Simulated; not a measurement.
## Magnetic state of GdAg from several starts

A self-consistent run ends on one state, which hangs on the start. Several orders of GdAg are therefore started and their energies compared.

Method: PBEsol with U = 6 eV on Gd f; plane-wave spin-polarised DFT, collinear, default PAW files, self-consistent single point.

Most raw output is cut from this account.

## Step 1: Starting point

It takes space group Pm-3m (No. 221, cubic). The conventional cell has a = 3.653 Å, b = 3.653 Å, c = 3.653 Å, α = 90.00°, β = 90.00°, γ = 90.00°. Gd has 8 Ag at 3.16 Å nearest. Nearest to Ag lie 8 Gd at 3.16 Å. Farther neighbours are not listed.

## Step 2: Start 1: ferro +

The first start has every moment pointing the same way.

input.yaml reads:

```yaml
crystal:
  lattice:
    - [3.653, 0.0, 0.0]
    - [0.0, 3.653, 0.0]
    - [0.0, 0.0, 3.653]
  atoms:
    - { symbol: Gd, position: [0.5, 0.5, 0.5], spin: 7.0 }
    - { symbol: Ag, position: [0.0, 0.0, 0.0] }
magnetization:
  spin_polarized: true
kpoints:
  mp_grid: { grid: [12, 12, 12] }
hamiltonian:
  xc: pbesol
  hubbard:
    sites: [{ species: Gd, l: f, u_eff: 6.0 }]
    projectors: ortho-atomic
scf:
  occupations: { method: fermi_dirac, width: 0.1 }
  lower_state_search: "off"
checkpoint:
  write: ground.run
  compress: false
  write_wavefunctions: false
  write_every: 100000
```

The run is started by

```
$ dft run input.yaml --threads 4 --pin off --max-ram 8192MiB --backend cpu --events-out ev --progress --plain --runs-dir out
```

Run time: 5.4 s. Hardware: 4 threads of Arm Neoverse V1, shared host; peak memory 0.48 GiB; 19 s of CPU time.

Site moment by atom:

| atom | site moment (μB) |
| --- | --- |
| Gd1 | 7.22 |
| Ag2 | 0.03 |

The run ends ferromagnetic, with moments up to 7.22 μB.

## Step 3: Run 2 (antiferro q=(1/2,1/2,1/2) +−)

Wavevectors q are in fractions of the reciprocal vectors of the first cell as typed.

Opposed moments come next; the k mesh has the same density, so that energies compare.

This order needs a doubled cell of 4 atoms.

input.yaml, the sections that differ from step 2:

```yaml
crystal:
  lattice:
    - [7.306, 0.0, 0.0]
    - [3.653, 3.653, 0.0]
    - [3.653, 0.0, 3.653]
  atoms:
    - { symbol: Gd, position: [0.75, 0.5, 0.5], spin: 7.0 }
    - { symbol: Gd, position: [0.25, 0.5, 0.5], spin: -7.0 }
    - { symbol: Ag, position: [0.0, 0.0, 0.0] }
    - { symbol: Ag, position: [0.5, 0.0, 0.0] }
kpoints:
  mp_grid: { grid: [6, 12, 12] }
output:
  write_density: true
  write_potential: true
  elf: true
  volumetric_format: npy
# magnetization, hamiltonian, scf, checkpoint: as in step 2
```

It took 7 s on 4 threads; peak memory 0.71 GiB.

Site moment by atom:

| atom | site moment (μB) |
| --- | --- |
| Gd1 | 7.13 |
| Gd2 | -7.13 |
| Ag3 | 0.00 |
| Ag4 | 0.00 |

The run ends antiferromagnetic, with moments up to 7.13 μB, 12.5 meV an atom above the first run in free energy.

## Step 4: Run 3 (antiferro q=(0,1/2,1/2) +−)

A self-consistent run from these starting moments shows which magnetic state they lead to.

This order needs a doubled cell of 4 atoms.

This run holds the same structure in another cell (a 7.306 → 3.653 Å, b 5.166 → 7.306 Å, α 60.0 → 45.0°, β 45.0 → 90.0°, γ 45.0 → 90.0°).

input.yaml, the sections that differ from step 3:

```yaml
crystal:
  lattice:
    - [3.653, 0.0, 0.0]
    - [0.0, 7.306, 0.0]
    - [0.0, 3.653, 3.653]
  atoms:
    - { symbol: Gd, position: [0.5, 0.0, 0.5], spin: 7.0 }
    - { symbol: Gd, position: [0.5, 0.5, 0.5], spin: -7.0 }
    - { symbol: Ag, position: [0.0, 0.0, 0.0] }
    - { symbol: Ag, position: [0.0, 0.5, 0.0] }
kpoints:
  mp_grid: { grid: [12, 6, 12] }
# magnetization, hamiltonian, scf, checkpoint: as in step 3
# output: removed
```

Wall time 21 s (4 threads); peak memory 1.1 GiB.

Site moment by atom:

| atom | site moment (μB) |
| --- | --- |
| Gd1 | 7.22 |
| Gd2 | -7.22 |
| Ag3 | 0.00 |
| Ag4 | 0.00 |

The run ends antiferromagnetic, with moments up to 7.22 μB, 2.39 meV an atom below the first run in free energy.

## Step 5: Run 4 (antiferro q=(0,0,1/2) +−)

The cell is doubled to 4 atoms to hold this order.

This run holds the same structure in another cell (b 7.306 → 3.653 Å, c 5.166 → 7.306 Å, α 45.0 → 90.0°).

input.yaml, the sections that differ from step 4:

```yaml
crystal:
  lattice:
    - [3.653, 0.0, 0.0]
    - [0.0, 3.653, 0.0]
    - [0.0, 0.0, 7.306]
  atoms:
    - { symbol: Gd, position: [0.5, 0.5, 0.25], spin: 7.0 }
    - { symbol: Gd, position: [0.5, 0.5, 0.75], spin: -7.0 }
    - { symbol: Ag, position: [0.0, 0.0, 0.0] }
    - { symbol: Ag, position: [0.0, 0.0, 0.5] }
kpoints:
  mp_grid: { grid: [12, 12, 6] }
# magnetization, hamiltonian, scf, checkpoint: as in step 4
```

Elapsed: 15 s, on 4 threads; peak memory 1.1 GiB; 58 s of CPU time.

The run ends antiferromagnetic, with moments up to 7.19 μB, 3.66 meV an atom above the first run in free energy.

## Step 6: Energies of the orders

Lowest of the starts tried; no proof of the ground state. Ranking, by row:

| typed order | final state | order kept | energy over the lowest (meV an atom) | energy (meV a magnetic atom) | largest moment (μB) | net moment (μB a cell) | atoms |
| --- | --- | --- | --- | --- | --- | --- | --- |
| antiferro q=(0,1/2,1/2) +- | antiferromagnetic | yes | 0 | 0 | 7.216 | 0 | 4 |
| ferro + | ferromagnetic | yes | 2.394 | 4.789 | 7.219 | 7.496 | 2 |
| antiferro q=(0,0,1/2) +- | antiferromagnetic | yes | 6.051 | 12.1 | 7.193 | 0 | 4 |
| antiferro q=(1/2,1/2,1/2) +- | antiferromagnetic | yes | 14.91 | 29.82 | 7.131 | 0 | 4 |

## Step 7: Against a Heisenberg model

Couplings from a run on the lowest state (constrained moments), the nearest shells, then any above a tenth of the largest J:

| pair | distance (Å) | mean J (meV) | range within the shell (meV) |
| --- | --- | --- | --- |
| Gd–Gd | 3.65 | 0.508 | 0.43 |
| Gd–Gd | 5.17 | -0.340 | 0.33 |
| Gd–Gd | 6.33 | 1.08 | 0 |
| Gd–Gd | 7.31 | 0.473 | 0.064 |
| Gd–Gd | 8.17 | -0.0187 | 0.061 |
| Gd–Gd | 8.95 | -0.173 | 0.033 |
| Gd–Gd | 10.33 | 0.0442 | 0 |

With E = −Σ J e·e over ordered pairs, summed pair by pair out to 10.96 Å, the orders cost (meV a magnetic atom):

| typed order | self-consistent | from the couplings |
| --- | --- | --- |
| antiferro q=(0,1/2,1/2) +- | 0.0 | 0.0 |
| ferro + | 4.8 | 4.3 |
| antiferro q=(0,0,1/2) +- | 12.1 | 11.9 |
| antiferro q=(1/2,1/2,1/2) +- | 29.8 | 25.8 |

## Step 8: Summary of results

- lowest state found: antiferromagnetic (typed antiferro q=(0,1/2,1/2) +−)
- largest site moment in that state: 7.22 μB
- net moment a cell in that state: 0 μB
- next state: ferromagnetic, 4.79 meV a magnetic atom higher

What this shows: Of the runs that finished, the antiferromagnetic state from the start «antiferro q=(0,1/2,1/2) +−» lies lowest, with moments up to 7.22 μB, 4.8 meV a magnetic atom below the next, a ferromagnetic state. The moments on Gd change by no more than 2 % between the orders, so they keep their size. A coupling run on the lowest state with moments reads a negative rotation (-13 meV a cell at q = (-0.50, 0.00, -0.50) of its cell, a point of a coarse mesh), so another order, collinear or not, may lie lower; for orders in the ranking the self-consistent energies outweigh this reading. The couplings rank the orders as the self-consistent runs do; the largest miss is 4.00 meV, on an order at 29.8 meV. These are free energies at a smearing of 0.1 eV; extrapolated to zero width the step to the next state is 11.7 meV a magnetic atom.

What this leaves open: Only free energies at a smearing of 0.1 eV are compared; with states at the Fermi level the differences shift at zero width. Only 4 distinct end states were reached, which is no proof of the ground state: further patterns and wavevectors are not in the ranking. The cell is a database entry; whether it is the phase that this substance takes at low temperature was not checked, so the results belong to this structure alone. The program's own search for lower states was off in the run that this rests on. The 4f shell is half filled, so it carries no orbital moment to first order.

[Logs and program files are shortened in this print: banners, set-up blocks, solver, clock and traceback lines can be left out without a mark of their own.]

[Logs are printed without paths, hosts, clocks, repeated set-up lines and the standing remarks that a program may print on its own settings, such as how far it seeks lower states.]

[Hosts, paths, dates, database ids (printed as entryN), source tags and the programs' standing remarks are cut or masked in the printed files.]

[Where a cell is said to come from a database of computed structures, the database is the Materials Project.]
